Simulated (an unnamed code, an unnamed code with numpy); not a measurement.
# MgS: band edges against volume, part 4 of 4

How does the volume move the gap of MgS? The cell was relaxed beforehand at this level; its volume lies 0.8 % under that of the starting entry.

unnamed code; DFT PBEsol, scalar-relativistic, plane waves, PAW.

So far, gap on the ground-state mesh (eV): step 2 (tight relaxation) 3.32; step 11 (effective masses, V/V0 0.97) 3.47; step 14 (effective masses, V/V0 0.94) 3.63; step 16 (band mesh and path, band mesh 16×16×16, V/V0 0.9) 3.59; step 17 (curvature at the band edges, V/V0 0.9) 3.59.

## Step 19: Band mesh and path, band mesh 16×16×16, V/V0 0.85

Contents of input.yaml:

```yaml
crystal:
  lattice:
    - [0.0, 2.6768777667, 2.6768777667]
    - [2.6768777667, 0.0, 2.6768777667]
    - [2.6768777667, 2.6768777667, 0.0]
  atoms:
    - { symbol: Mg, position: [0.0, 0.0, 0.0] }
    - { symbol: S, position: [0.25, 0.25, 0.25] }
kpoints:
  mp_grid: { grid: [8, 8, 8] }
  band_path:
    path:
      - [[0.0, 0.0, 0.0], [-0.5, -0.5, 0.0], [-0.375, -0.375, 0.25]]
      - [[-0.375, 0.0, 0.375], [0.0, 0.0, 0.0], [0.0, 0.0, 0.5], [-0.5, -0.25, 0.25], [-0.5, -0.5, 0.0]]
    npoints: 8
hamiltonian:
  xc: pbesol
scf:
  occupations: { method: gaussian, width: 0.01 }
  n_extra_bands: 8
output:
  eigenvalues: true
  boltztrap: { nscf_kmesh: [16, 16, 16] }
checkpoint:
  read: start.run
  write: ck
  compress: false
  write_wavefunctions: false
  write_every: 100000
```

On the command line:

```sh
$ dft run input.yaml --threads 4 --pin off --max-ram 8192MiB --backend cpu --events-out ev --progress --plain --runs-dir out
```

Numbers of over 12 decimals in the logs are rounded to 6 here.

The program printed:

```text
[...]
Crystal: 2 atoms, lattice volume = 38.363 Å³
Basis set: ecut = 420 eV, 749 PW (Γ)
Bands: 16, of which v1, the nominal top of the filled ones, is band 8 counted from 1 (7 counted from 0)
Symmetry: 24 space group operations
[...]
k-points: 29 of 512 (time reversal used)
[...]
--- Band table (eV; the first three rows and the last of 29) ---
  k-point 0: bands = [... 4 lower, -7.3091, 4.5942, 4.5942, 4.5942, 8.7563, 12.8289, 12.8289, 12.8289, ... 4 higher]
  k-point 1: bands = [... 4 lower, -7.1872, 3.7976, 4.5311, 4.5311, 9.4588, 12.7021, 13.0347, 13.0347, ... 4 higher]
  k-point 2: bands = [... 4 lower, -6.8652, 2.3885, 4.3898, 4.3898, 10.2118, 12.9784, 12.9890, 12.9890, ... 4 higher]
  k-point 28: bands = [... 4 lower, -5.9749, 1.9279, 2.2536, 2.9123, 10.0508, 12.8862, 13.4653, 13.6206, ... 4 higher]
[key lines of the parts left out:]
SCF converged after 2 iterations
Free energy (F): -2799.521871 eV
Fermi energy:    6.350936 eV
```

Run time: 1.7 s. Hardware: 4 threads of Arm Neoverse V2, shared host; peak memory 0.23 GiB; 6.3 s of CPU time.

Electronic bands along the path, in eV, zero at the Fermi level of the run; v1 is the highest filled band, c1 the lowest empty one:

```csv
point,v3,v2,v1,c1,c2,c3,c4
Γ,-1.76,-1.76,-1.76,2.40,6.48,6.48,6.48
halfway,-3.78,-2.46,-2.46,3.62,4.98,7.31,8.29
X,-5.13,-3.01,-3.01,1.76,3.92,11.01,11.76
halfway,-5.02,-3.42,-2.94,2.14,4.38,10.08,10.36
U,-4.71,-4.12,-2.74,2.88,5.54,8.81,8.89
jump to K,-4.71,-4.12,-2.74,2.88,5.54,8.81,8.89
halfway,-4.16,-2.82,-1.94,4.85,5.80,6.32,7.09
Γ,-1.76,-1.76,-1.76,2.40,6.48,6.48,6.48
halfway,-3.96,-1.96,-1.96,3.86,6.63,6.64,6.64
L,-5.56,-2.14,-2.14,3.80,5.95,5.95,7.45
halfway,-5.13,-3.34,-2.55,4.30,5.17,7.36,7.80
W,-4.42,-4.10,-3.44,3.70,6.54,7.11,7.27
halfway,-4.91,-3.44,-3.24,2.57,4.77,9.12,9.30
X,-5.13,-3.01,-3.01,1.76,3.92,11.01,11.76
```

The electronic bands as a text plot (rows in eV, shown from -5.6 to 6.5 only):

```
    6.2 |++                +++  ++++++++++++ ++++ +++   ++ +
    5.7 |  ++             +   +++                +++   +    +
    5.2 |    +++         +    ++                    + +
    4.7 |       ++      +       +                    +       +
    4.2 |         +++ ++    ++   ++                 + ++      +++
    3.7 |    +++     +     +               +++++++++    ++++
    3.2 |  ++                      ++    ++                 +
    2.7 | +     ++       ++          +  +                    +
    2.2 |+        +    ++             ++                      ++
    1.7 |          ++++                                         +
    1.2 |
    0.7 |
    0.2 |
   -0.3 |
   -0.8 |
   -1.3 |
   -1.8 |****                   ***************
   -2.3 |  *****           ***** **  *         ********
   -2.8 |       ***********     *  **    **          * **       *
   -3.3 |    *        **      ** **        *          *  *******
   -3.8 |     **        **  **              *          **  **
   -4.3 |       **        **    *                        ***
   -4.8 |         ***  *********             **        **   ***
   -5.3 |            **                        ********        **
         Γ           X  U|K            Γ         L        W     X
```

The path shows an indirect gap of 3.51 eV (valence top at Γ, conduction bottom at X). The least direct gap is 4.16 eV.

## Step 20: Curvature at the band edges, V/V0 0.85

input.yaml, the sections that differ from step 19:

```yaml
kpoints:
  mp_grid: { grid: [8, 8, 8] }
output:
  eigenvalues: true
  eigenstates:
    kpoints:
      - [0.0, -0.5, -0.5]
      - [0.0, -0.496591693, -0.496591693]
      - [0.003408307, -0.5, -0.496591693]
      - [0.003408307, -0.496591693, -0.5]
      - [0.002410037, -0.497589963, -0.495179927]
      - [-0.002410037, -0.497589963, -0.5]
      - [0.002410037, -0.495179927, -0.497589963]
      - [-0.002410037, -0.5, -0.497589963]
      [... 151 more points cut here ...]
# crystal, hamiltonian, scf, checkpoint: as in step 19
```

The program printed:

```text
[...]
Crystal: 2 atoms, lattice volume = 38.363 Å³
Basis set: ecut = 420 eV, 749 PW (Γ)
Bands: 16, of which v1, the nominal top of the filled ones, is band 8 counted from 1 (7 counted from 0)
Symmetry: 24 space group operations
[...]
k-points: 29 of 512 (time reversal used)
[...]
--- Band table (eV; the first three rows and the last of 29) ---
  k-point 0: bands = [... 4 lower, -7.3091, 4.5942, 4.5942, 4.5942, 8.7563, 12.8289, 12.8289, 12.8289, ... 4 higher]
  k-point 1: bands = [... 4 lower, -7.1872, 3.7976, 4.5311, 4.5311, 9.4588, 12.7021, 13.0347, 13.0347, ... 4 higher]
  k-point 2: bands = [... 4 lower, -6.8652, 2.3885, 4.3898, 4.3898, 10.2118, 12.9784, 12.9890, 12.9890, ... 4 higher]
  k-point 28: bands = [... 4 lower, -5.9749, 1.9279, 2.2536, 2.9123, 10.0508, 12.8862, 13.4653, 13.6206, ... 4 higher]
[key lines of the parts left out:]
SCF converged after 2 iterations
Free energy (F): -2799.521871 eV
Fermi energy:    6.350936 eV
```

Wall time 1.7 s (4 threads); peak memory 0.24 GiB.

Principal masses from central differences at 0.008 and 0.03 1/Å; none where several bands meet, where no mass tensor could be fitted or where the gap at the point is too small for a parabola. Band extrema:

```csv
band,point,k1,k2,k3,valleys in the zone,degeneracy,E - E_VBM (eV),direct gap there (eV),m1 (m_e),m2 (m_e),m3 (m_e),DOS mass of one valley (m_e),conductivity mass (m_e),non-parabolicity (1/eV)
conduction,X,0,-0.5,-0.5,3,1,3.513,4.77,0.354,0.354,0.557,0.412,0.403,-
conduction,Γ,0,0,0,1,1,4.162,4.162,0.265,0.265,0.265,0.265,0.265,-
valence,Γ,0,0,0,1,3,0,4.162,-,-,-,-,-,-
```

At V/V0 = 0.85 the gap is 3.51 eV, from Γ to X, against 3.59 eV (Γ to X) at 0.9.

## Step 21: The series

This step: DFT PBEsol, scalar-relativistic, plane waves, PAW (unnamed code with numpy post-processing).

Series, by row:

```csv
V/V0,pressure (GPa),gap (eV),VBM,CBM,electron conductivity mass (m_e),hole conductivity mass (m_e)
1.06,-2.99,3.044,Γ,Γ,0.244,1.49
1.03,-1.61,3.178,Γ,Γ,0.248,1.46
0.97,1.87,3.469,Γ,Γ,0.252,1.39
0.94,4.05,3.627,Γ,Γ,0.255,1.35
0.9,7.53,3.592,Γ,X,0.413,1.3
0.85,13.03,3.513,Γ,X,0.403,1.23
```

Gap against pressure:

```csv
pressure (GPa),gap (eV)
-2.99,3.04
-1.61,3.18
1.87,3.47
4.05,3.63
7.53,3.59
13.03,3.51
```

## Step 22: Results

- V/V0, first and last: 1.06 and 0.85
- pressure (GPa), first and last: -2.99 and 13.03
- gap (eV), first and last: 3.044 and 3.513
- CBM, first and last: Γ and X
- electron conductivity mass (m_e), first and last: 0.244 and 0.403
- hole conductivity mass (m_e), first and last: 1.49 and 1.23

In words: A parabola through the 4 points from -3.0 to 4.0 GPa with the conduction minimum at Γ gives a gap of 3.32 eV and a slope of 85 meV/GPa at zero pressure. The conduction-band minimum moves to another point within the series. The gap rises and then falls with pressure. A real crystal may change phase within this range. Semilocal functionals usually give gaps that are too small, and light masses that are too light along with them. Without spin–orbit coupling the valence top is threefold; the coupling would split off one band and change the heavy-hole masses.

[Launcher and loader lines and one remark on files are left out of these logs.]

[Logs are printed without paths, hosts, clocks, repeated set-up lines and the standing remarks that a program may print on its own settings, such as how far it seeks lower states.]

[Hosts, paths, dates, database ids (printed as entryN), source tags and the programs' standing remarks are cut or masked in the printed files.]
